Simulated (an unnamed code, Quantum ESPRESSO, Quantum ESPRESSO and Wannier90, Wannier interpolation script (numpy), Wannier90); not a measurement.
# Spin Hall response of Tc

How well does Tc turn a charge current into a spin current?

Program: Quantum ESPRESSO and Wannier90. Level of theory: PBE, plane waves, spinors with spin–orbit coupling; Wannier interpolation. Results are calculated unless marked as measured.

### Step 1. Starting point

It takes space group P6_3/mmc (No. 194, hexagonal). Conventional cell: a = 2.740 Å, b = 2.740 Å, c = 4.398 Å, α = 90.00°, β = 90.00°, γ = 120.00°. Nearest to Tc lie 12 Tc at 2.71 to 2.74 Å.

The cell is taken from the Crystallography Open Database. 

### Step 2. The state with spin–orbit coupling

Without spin–orbit coupling the spin Hall conductivity of a non-magnetic crystal vanishes, so the run uses two-component states. It also sets the energy scale for the windows of the Wannier step.

scf.in

```
&control
  calculation = 'scf', prefix = 'w', outdir = './tmp', pseudo_dir = './pseudo'
/
&system
  ibrav = 0, nat = 2, ntyp = 1
  ecutwfc = 71
  occupations = 'smearing', smearing = 'fd', degauss = 0.003675
  nbnd = 55
  noncolin = .true., lspinorb = .true.
/
&electrons
  conv_thr = 1e-09, mixing_beta = 0.4, mixing_mode = 'plain', electron_maxstep = 100
/
CELL_PARAMETERS angstrom
 2.74000000 0.00000000 0.00000000
 -1.37000000 2.37290961 0.00000000
 0.00000000 0.00000000 4.39800000
ATOMIC_SPECIES
 Tc 1.0 Tc.upf
ATOMIC_POSITIONS crystal
 Tc 0.33333333 0.66666667 0.25000000
 Tc 0.66666667 0.33333333 0.75000000
K_POINTS automatic
 9 9 5 0 0 0
```

Started as:

```console
> OMP_NUM_THREADS=1 mpirun -n 4 pw.x -nk 4 -in scf.in > scf.out
```

The program printed:

```text
[excerpt: banner, timings and solver notes left out]
Program PWSCF v.7.5 starts
     bravais-lattice index     =            0
     lattice parameter (alat)  =       5.1778  a.u.
     unit-cell volume          =     192.9672 (a.u.)^3
     number of atoms/cell      =            2
     number of atomic types    =            1
     number of electrons       =        30.00
     number of Kohn-Sham states=           55
     kinetic-energy cutoff     =      71.0000  Ry
     charge density cutoff     =     284.0000  Ry
     scf convergence threshold =      1.0E-09
     mixing beta               =       0.4000
     number of iterations used =            8  plain     mixing
     Exchange-correlation= PBE
                           (   1   4   3   4   0   0   0)
     Non magnetic calculation with spin-orbit
     celldm(1)=   5.177850  celldm(2)=   0.000000  celldm(3)=   0.000000
     celldm(4)=   0.000000  celldm(5)=   0.000000  celldm(6)=   0.000000
     crystal axes: (cart. coord. in units of alat)
               a(1) = (   1.000000   0.000000   0.000000 )
               a(2) = (  -0.500000   0.866025   0.000000 )
               a(3) = (   0.000000   0.000000   1.605109 )
     reciprocal axes: (cart. coord. in units 2 pi/alat)
               b(1) = (  1.000000  0.577350 -0.000000 )
               b(2) = (  0.000000  1.154701  0.000000 )
               b(3) = (  0.000000 -0.000000  0.623010 )
     PseudoPot. # 1 for Tc read from file:
     ./pseudo/Tc.upf
     Pseudo is Norm-conserving + core correction, Zval = 15.0
     Generated using ONCVPSP code by D. R. Hamann
     atomic species   valence    mass     pseudopotential
     Tc               15.00     1.00000     Tc( 1.00)
     24 Sym. Ops., with inversion, found (12 have fractional translation)
   Cartesian axes
     site n.     atom                  positions (alat units)
         1        Tc     tau(   1) = (  -0.0000000   0.5773503   0.4012774  )
         2        Tc     tau(   2) = (   0.5000000   0.2886751   1.2038321  )
     number of k points=    36  Fermi-Dirac smearing, width (Ry)=  0.0037
                       cart. coord. in units 2pi/alat
        k(    1) = (   0.0000000   0.0000000   0.0000000), wk =   0.0024691
        k(    2) = (   0.0000000   0.0000000   0.1246021), wk =   0.0049383
        k(    3) = (   0.0000000   0.0000000   0.2492042), wk =   0.0049383
        k(    4) = (   0.0000000   0.1283001   0.0000000), wk =   0.0148148
        k(    5) = (   0.0000000   0.1283001   0.1246021), wk =   0.0296296
        k(    6) = (   0.0000000   0.1283001   0.2492042), wk =   0.0296296
        k(    7) = (   0.0000000   0.2566001   0.0000000), wk =   0.0148148
[... cut ...]
   -15.3843 -15.3843 -15.3395 -15.3395 -15.1611 -15.1611 -15.0915 -15.0915
    17.8566  17.8566  19.2237  19.2237  19.2749  19.2749  19.7376  19.7376
    20.6874  20.6874  20.7749  20.7749  22.5954  22.5954  24.8789  24.8789
    24.9951  24.9951  25.3321  25.3321  30.6330  30.6330  30.6529  30.6529
    30.7121  30.7121  37.2644  37.2644  38.5177  38.5177  38.5760  38.5760
    38.8366  38.8366  38.9080  38.9080  38.9186  38.9186  47.2368
          k = 0.3333 0.5774 0.1246 (  1947 PWs)   bands (ev):
   -43.8806 -43.8806 -43.8806 -43.8806 -18.1582 -18.1582 -18.1498 -18.1498
   -15.4896 -15.4896 -15.3201 -15.3201 -15.1415 -15.1415 -14.9998 -14.9998
    18.1706  18.1706  19.0501  19.0501  19.1061  19.1061  19.7551  19.7551
    20.7524  20.7524  20.7918  20.7918  22.4895  22.4895  24.3638  24.3638
    25.0454  25.0454  25.0993  25.0993  30.9578  30.9578  31.0234  31.0234
    31.6847  31.6847  36.3475  36.3475  36.6308  36.6308  36.7751  36.7751
    39.8632  39.8632  41.0603  41.0603  41.1579  41.1579  46.9040
          k = 0.3333 0.5774 0.2492 (  1950 PWs)   bands (ev):
   -43.8805 -43.8805 -43.8805 -43.8805 -18.1808 -18.1808 -18.1527 -18.1527
   -15.5800 -15.5800 -15.3296 -15.3296 -15.1107 -15.1107 -14.8912 -14.8912
    18.7970  18.7970  18.8496  18.8496  18.9527  18.9527  19.6173  19.6173
    20.8348  20.8348  20.8527  20.8527  22.3813  22.3813  22.9526  22.9526
    25.2098  25.2098  25.2370  25.2370  31.7332  31.7332  31.8276  31.8276
    33.5042  33.5042  35.0268  35.0268  35.0291  35.0291  35.1681  35.1681
    42.2341  42.2341  42.8147  42.8147  42.8639  42.8639  44.9947
     the Fermi energy is    22.7137 ev
!    total energy              =    -339.36827664 Ry
     estimated scf accuracy    <          7.6E-11 Ry
     smearing contrib. (-TS)   =      -0.00100485 Ry
     internal energy E=F+TS    =    -339.36727179 Ry
     The total energy is F=E-TS. E is the sum of the following terms:
     one-electron contribution =     -46.03627229 Ry
     hartree contribution      =      44.42644383 Ry
     xc contribution           =     -54.40348827 Ry
     ewald contribution        =    -283.35395506 Ry
     convergence has been achieved in   8 iterations
     XML data file, charge density, pseudopotentials, collected wavefunctions
     Called by init_run:
     Called by electrons:
     Called by c_bands:
     Called by *egterg:
     Called by h_psi:
                                        0.00s GPU  (     325 calls)
     General routines
     Parallel routines
=------------------------------------------------------------------------------=
   JOB DONE.
=------------------------------------------------------------------------------=
=------------------------------------------------------------------------------=
   JOB DONE.
=------------------------------------------------------------------------------=
```

Run time: 33 s. Hardware: 4 MPI ranks of Arm Neoverse V1, shared host.

Read from the output:

* Fermi energy: 22.71 eV

The run, held to time reversal, converged; its Fermi energy lies at 22.71 eV on this program's zero.

### Step 3. States along a path

A path that lies mostly off the mesh serves as the test of the interpolation.

bands.in

```
&control
  calculation = 'bands', prefix = 'w', outdir = './tmp', pseudo_dir = './pseudo', verbosity = 'low'
/
&system
  ibrav = 0, nat = 2, ntyp = 1
  ecutwfc = 71
  occupations = 'smearing', smearing = 'fd', degauss = 0.003675
  nbnd = 55
  noncolin = .true., lspinorb = .true.
/
&electrons
  conv_thr = 1e-09, mixing_beta = 0.4, mixing_mode = 'plain', electron_maxstep = 100, diago_full_acc = .true.
/
CELL_PARAMETERS angstrom
 2.74000000 0.00000000 0.00000000
 -1.37000000 2.37290961 0.00000000
 0.00000000 0.00000000 4.39800000
ATOMIC_SPECIES
 Tc 1.0 Tc.upf
ATOMIC_POSITIONS crystal
 Tc 0.33333333 0.66666667 0.25000000
 Tc 0.66666667 0.33333333 0.75000000
K_POINTS crystal_b
6
 0.00000000 0.00000000 0.00000000 10
 0.50000000 0.00000000 0.00000000 10
 0.33333333 0.33333333 0.00000000 10
 0.00000000 0.00000000 0.00000000 10
 0.00000000 0.00000000 0.50000000 10
 0.50000000 0.00000000 0.50000000 10
```

Started as:

```console
> OMP_NUM_THREADS=1 mpirun -n 4 pw.x -nk 4 -in bands.in > bands.out
```

The program printed:

```text
[excerpt: banner, timings and solver notes left out]
[banner, memory and clock lines left out]
     bravais-lattice index     =            0
     lattice parameter (alat)  =       5.1778  a.u.
     unit-cell volume          =     192.9672 (a.u.)^3
     number of atoms/cell      =            2
     number of atomic types    =            1
     number of electrons       =        30.00
     number of Kohn-Sham states=           55
     kinetic-energy cutoff     =      71.0000  Ry
     charge density cutoff     =     284.0000  Ry
     Exchange-correlation= PBE
[...]
-43.8982 -43.8982 -43.8982 -43.8982 -18.1563 -18.1563 -18.1563 -18.1563
   -15.4524 -15.4524 -15.4524 -15.4524 -14.8739 -14.8739 -14.8739 -14.8739
    17.3160  17.3160  17.3160  17.3160  18.9295  18.9295  18.9295  18.9295
    22.7600  22.7600  22.7600  22.7600  24.0540  24.0540  24.0540  24.0540
    25.8328  25.8328  25.8328  25.8328  27.0084  27.0084  27.0084  27.0084
    34.0662  34.0662  34.0662  34.0662  39.0863  39.0863  39.0863  39.0863
    40.4001  40.4001  40.4001  40.4001  44.3104  44.3104  44.3104
     XML data file, pseudopotentials, collected wavefunctions
                                        0.00s GPU  (     471 calls)
                                        0.00s GPU  (     471 calls)
```

Wall time 37 s (4 MPI ranks).

### Step 4. Non-self-consistent run

This interface needs every point of a uniform mesh, without symmetry, and many empty states for the outer window.

nscf.in

```
&control
  calculation = 'nscf', prefix = 'w', outdir = './tmp', pseudo_dir = './pseudo', verbosity = 'low'
/
&system
  ibrav = 0, nat = 2, ntyp = 1
  ecutwfc = 71
  occupations = 'smearing', smearing = 'fd', degauss = 0.003675
  nbnd = 90
  noncolin = .true., lspinorb = .true.
  nosym = .true., noinv = .true.
/
&electrons
  conv_thr = 1e-09, mixing_beta = 0.4, mixing_mode = 'plain', electron_maxstep = 100, diago_full_acc = .true.
/
CELL_PARAMETERS angstrom
 2.74000000 0.00000000 0.00000000
 -1.37000000 2.37290961 0.00000000
 0.00000000 0.00000000 4.39800000
ATOMIC_SPECIES
 Tc 1.0 Tc.upf
ATOMIC_POSITIONS crystal
 Tc 0.33333333 0.66666667 0.25000000
 Tc 0.66666667 0.33333333 0.75000000
K_POINTS crystal
108
 0.0000000000 0.0000000000 0.0000000000 0.00925926
 0.0000000000 0.0000000000 0.3333333333 0.00925926
 0.0000000000 0.0000000000 0.6666666667 0.00925926
 ... (the rest of the uniform mesh)
```

Started as:

```console
> OMP_NUM_THREADS=1 mpirun -n 4 pw.x -nk 4 -in nscf.in > nscf.out
```

The program printed:

```text
[excerpt: banner, timings and solver notes left out]
[banner, memory and clock lines left out]
     bravais-lattice index     =            0
     lattice parameter (alat)  =       5.1778  a.u.
     unit-cell volume          =     192.9672 (a.u.)^3
     number of atoms/cell      =            2
     number of atomic types    =            1
     number of electrons       =        30.00
     number of Kohn-Sham states=           90
     kinetic-energy cutoff     =      71.0000  Ry
     charge density cutoff     =     284.0000  Ry
[...]
Dense  grid:    15597 G-vectors     FFT dimensions: (  27,  27,  45)
     The potential is recalculated from file :
     ./tmp/w.save/charge-density
     Starting wfcs are   40 randomized atomic wfcs +   50 random wfcs
     Band Structure Calculation
     End of band structure calculation
     Number of k-points >= 100: set verbosity='high' to print the bands.
     the Fermi energy is    22.6256 ev
     (compare with:    22.7137 eV, computed in scf)
     XML data file, pseudopotentials, collected wavefunctions
                                        0.00s GPU  (     988 calls)
                                        0.00s GPU  (     988 calls)
```

Wall time 2.5 min (4 MPI ranks).

### Step 5. Overlaps, projections and spin matrices

Overlaps between neighbouring points give spreads and the position operator; the spin matrices serve the spin current.

pw2wan.in

```
&inputpp
  outdir = './tmp', prefix = 'w', seedname = 'w'
  write_mmn = .true., write_amn = .true., write_spn = .true., spn_formatted = .true.
/
```

Started as:

```console
> OMP_NUM_THREADS=1 mpirun -n 4 pw2wannier90.x -in pw2wan.in > pw2wannier90.out
```

The program printed:

```text
[excerpt: banner, timings and solver notes left out]
[banner, memory and clock lines left out]
     Reading nscf_save data
     ./tmp/w.save/
     IMPORTANT: XC functional enforced from input :
     Exchange-correlation= PBE
                           (   1   4   3   4   0   0   0)
     Any further DFT definition will be discarded
     Please, verify this is what you really want
     Reading collected, re-writing distributed wavefunctions
      Spin CASE ( non-collinear )
  Wannier mode is: standalone
  -----------------
  *** Reading nnkp
  -----------------
[...]
-0.000005    0.577353    0.401277  1  1  1    1.000000
[... cut ...]
  *** Compute  A projections
  Number of local k points =      108
  AMN calculated
  ---------------
  *** Compute  M
  ---------------
  Number of local k points =      108
  MMN calculated
  ------------------
  *** Compute  Spin
  ------------------
  Number of local k points =      108
  SPIN calculated
  *** Orbital terms are not computed
  *** SHC terms are not computed
  ----------------
  *** Write bands
  ----------------
  *** Plot info is not printed
  *** Parity info is not printed
  ------------
  *** Stop pp
  ------------
     Internal routines:
     Internal routines:
```

Elapsed: 38 s, on 4 MPI ranks; 2.5 min of CPU time.

### Step 6. Wannier90

The subspace is chosen for smoothness across the zone with the frozen states kept; with no localisation steps the functions are the projections of the trial orbitals on that subspace.

w.win

```
num_wann = 36
num_bands = 74
exclude_bands = 1-16
dis_win_max = 66.72
dis_froz_max = 25.71
dis_num_iter = 100
dis_conv_tol = 1e-7
dis_mix_ratio = 0.8
num_iter = 0
conv_tol = 1e-6
conv_window = 4
num_print_cycles = 50
guiding_centres = true
spinors = true
spn_formatted = true
write_u_matrices = true
begin projections
f=0.333333,0.666667,0.250000:s;p;d
f=0.666667,0.333333,0.750000:s;p;d
end projections
begin unit_cell_cart
ang
 2.74000000 0.00000000 0.00000000
 -1.37000000 2.37290961 0.00000000
 0.00000000 0.00000000 4.39800000
end unit_cell_cart
begin atoms_frac
Tc 0.33333333 0.66666667 0.25000000
Tc 0.66666667 0.33333333 0.75000000
end atoms_frac
mp_grid = 6 6 3
begin kpoints
 0.0000000000 0.0000000000 0.0000000000
 0.0000000000 0.0000000000 0.3333333333
 0.0000000000 0.0000000000 0.6666666667
 ... (the rest of the uniform mesh)
end kpoints
```

Started as:

```console
> OMP_NUM_THREADS=1 mpirun -n 4 wannier90.x w > wannier90.out
```

The program printed:

```text
[excerpt: banners, tables of k-points and intermediate centres left out]
                                    SYSTEM
                                    ------
                              Lattice Vectors (Ang)
                    a_1     2.740000   0.000000   0.000000
                    a_2    -1.370000   2.372910   0.000000
                    a_3     0.000000   0.000000   4.398000
                   Unit Cell Volume:      28.59479  (Ang^3)
                        Reciprocal-Space Vectors (Ang^-1)
                    b_1     2.293133   1.323941  -0.000000
                    b_2     0.000000   2.647882   0.000000
                    b_3     0.000000  -0.000000   1.428646
 *----------------------------------------------------------------------------*
 |   Site       Fractional Coordinate          Cartesian Coordinate (Ang)     |
 +----------------------------------------------------------------------------+
 | tc   1   0.33333   0.66667   0.25000   |   -0.00000   1.58194   1.09950    |
 | tc   2   0.66667   0.33333   0.75000   |    1.37000   0.79097   3.29850    |
 *----------------------------------------------------------------------------*
                                ------------
                                K-POINT GRID
[... cut ...]
  WF centre and spread   18  (  0.000005,  1.579250,  1.099500 )     0.86276808
  WF centre and spread   19  (  1.369991,  0.790975,  3.298500 )     2.16030425
  WF centre and spread   20  (  1.369991,  0.790975,  3.298500 )     2.16030426
  WF centre and spread   21  (  1.370008,  0.790965,  3.298500 )     2.23108313
  WF centre and spread   22  (  1.370008,  0.790965,  3.298500 )     2.23108313
  WF centre and spread   23  (  1.370010,  0.712774,  3.298500 )     2.26000935
  WF centre and spread   24  (  1.370010,  0.712774,  3.298500 )     2.26000935
  WF centre and spread   25  (  1.370003,  0.874598,  3.298500 )     2.26149429
  WF centre and spread   26  (  1.370003,  0.874598,  3.298500 )     2.26149430
  WF centre and spread   27  (  1.370000,  0.790970,  3.298500 )     0.84020926
  WF centre and spread   28  (  1.370000,  0.790970,  3.298500 )     0.84020926
  WF centre and spread   29  (  1.369994,  0.771706,  3.298500 )     0.87488692
  WF centre and spread   30  (  1.369994,  0.771706,  3.298500 )     0.87488692
  WF centre and spread   31  (  1.370001,  0.810491,  3.298500 )     0.87488843
  WF centre and spread   32  (  1.370001,  0.810491,  3.298500 )     0.87488843
  WF centre and spread   33  (  1.369997,  0.788268,  3.298500 )     0.86276920
  WF centre and spread   34  (  1.369997,  0.788268,  3.298500 )     0.86276920
  WF centre and spread   35  (  1.369995,  0.793659,  3.298500 )     0.86276809
  WF centre and spread   36  (  1.369995,  0.793659,  3.298500 )     0.86276809
  Sum of centres and spreads ( 24.660000, 42.712373, 79.164000 )    52.91365193
         Spreads (Ang^2)       Omega I      =    30.817101333
        ================       Omega D      =     0.104412786
                               Omega OD     =    21.992137785
    Final Spread (Ang^2)       Omega Total  =    52.913651903
 Writing checkpoint file w.chk... done
 *---------------------------------------------------------------------------*
 |                               PLOTTING                                    |
 *---------------------------------------------------------------------------*
 *===========================================================================*
 *===========================================================================*
 All done: wannier90 exiting
```

Hardware: 4 MPI ranks.

Wannier90's subspace iteration was stopped at its cap, which is common practice; the check of the interpolation is the first test of the model.

This step gave:

```
gauge-invariant spread : 30.82 Å²
diagonal spread        : 0.1044 Å²
off-diagonal spread    : 21.99 Å²
total spread           : 52.91 Å²
```

(Part 1 of 2 ends here.)

[Logs and program files are shortened in this print: banners, set-up blocks, solver, clock and traceback lines can be left out without a mark of their own.]

[Logs are printed without paths, hosts, clocks, repeated set-up lines and the standing remarks that a program may print on its own settings, such as how far it seeks lower states.]

[Hosts, paths, dates, database ids (printed as entryN), source tags and the programs' standing remarks are cut or masked in the printed files.]

[Where a cell is said to come from a database of computed structures, the database is the Materials Project.]

[Lattice constants of own cells that a recipe calls measured were typed without a cited source.]
